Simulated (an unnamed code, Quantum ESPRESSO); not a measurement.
**MoSi2 (001), C11b: biaxial strain and the free axis**

A thin film takes the in-plane lattice of its substrate and is free along the normal. How do the free axis and the stress follow the misfit? The strained cell has c along the film normal; unstrained it is a = 3.1906 Å, b = 3.1906 Å, c = 7.8206 Å, α = 90.00°, β = 90.00°, γ = 90.00°, with 6 atoms.

Calculated with Quantum ESPRESSO 7.5, PBEsol, PseudoDojo 0.4.1 norm-conserving potentials, cutoff 1170 eV, Fermi–Dirac smearing 0.05 eV, k-mesh 14×14×6, no spin polarisation, no spin-orbit coupling.

Relaxed positions at 0 %:

```csv
atom,x,y,z
Mo,0.0000,0.0000,0.0000
Mo,0.5000,0.5000,0.5000
Si,0.0000,0.0000,0.3350
Si,0.0000,0.0000,0.6650
Si,0.5000,0.5000,0.8350
Si,0.5000,0.5000,0.1650
```

```
ε∥ (%)   a (Å)   c (Å)  ε⊥ (%)  σ (GPa, tension positive)
    −3  3.0949  7.9209   1.282                     −16.78
    −1  3.1587  7.8507   0.385                      −5.20
     0  3.1906  7.8206   0.000                       0.00
     1  3.2225  7.7933  −0.348                       4.80
     2  3.2544  7.7685  −0.667                       9.22
     3  3.2863  7.7453  −0.963                      13.26
```

**Question.** A film of this kind shows the reflection with d = c/6 at 2θ = 71.782° (Cu Kα1, λ = 1.5406 Å). What are its in-plane strain and stress?

Least squares with y = y0 + y1 ε + y2 ε² (ε in %) gives ε⊥ = 0.002 + (−0.3728) ε + (0.0177) ε² and σ = 0.00 + (5.005) ε + (−0.195) ε² GPa. The linear terms put the ratio of free to applied strain at −0.373 and the biaxial modulus at 501 GPa.

Bragg's law gives c = 6λ/(2 sin θ) = 7.8837 Å, so ε⊥ = 0.807 %. Solving the quadratic for the root near zero gives ε∥ = −1.98 % and σ = −10.66 GPa. The run was made at −2 % and its stress is −10.80 GPa.

With c as the unique axis, zero normal stress gives ε⊥/ε∥ = −2C13/C33 for relaxed atoms, so 2C13/C33 is about 0.37.

The negative ε² term means that the crystal stiffens in compression and softens in tension.

The same fit over all rows at other levels or in other programs gives the strain ratio = −0.376 with PBEsol (unnamed code) and −0.375 with PBEsol (Quantum ESPRESSO, GBRV).

Wall times in the study that this comes from, which may hold more runs than are used here (cell relaxation, PBEsol, Si2Mo), on shared hosts:

| program | atoms | k-mesh | cutoff | hardware | runs | wall time |
| --- | --- | --- | --- | --- | --- | --- |
| unnamed code | 3 | 19×19×19 | 600 eV | 4 threads of Arm Neoverse V2 | 1 | 35 s |
| unnamed code | 6 | 14×14×6 | 600 eV | 4 threads of Arm Neoverse V2 | 7 | 15 to 28 s each |

[Logs are printed without paths, hosts, clocks, repeated set-up lines and the standing remarks that a program may print on its own settings, such as how far it seeks lower states.]
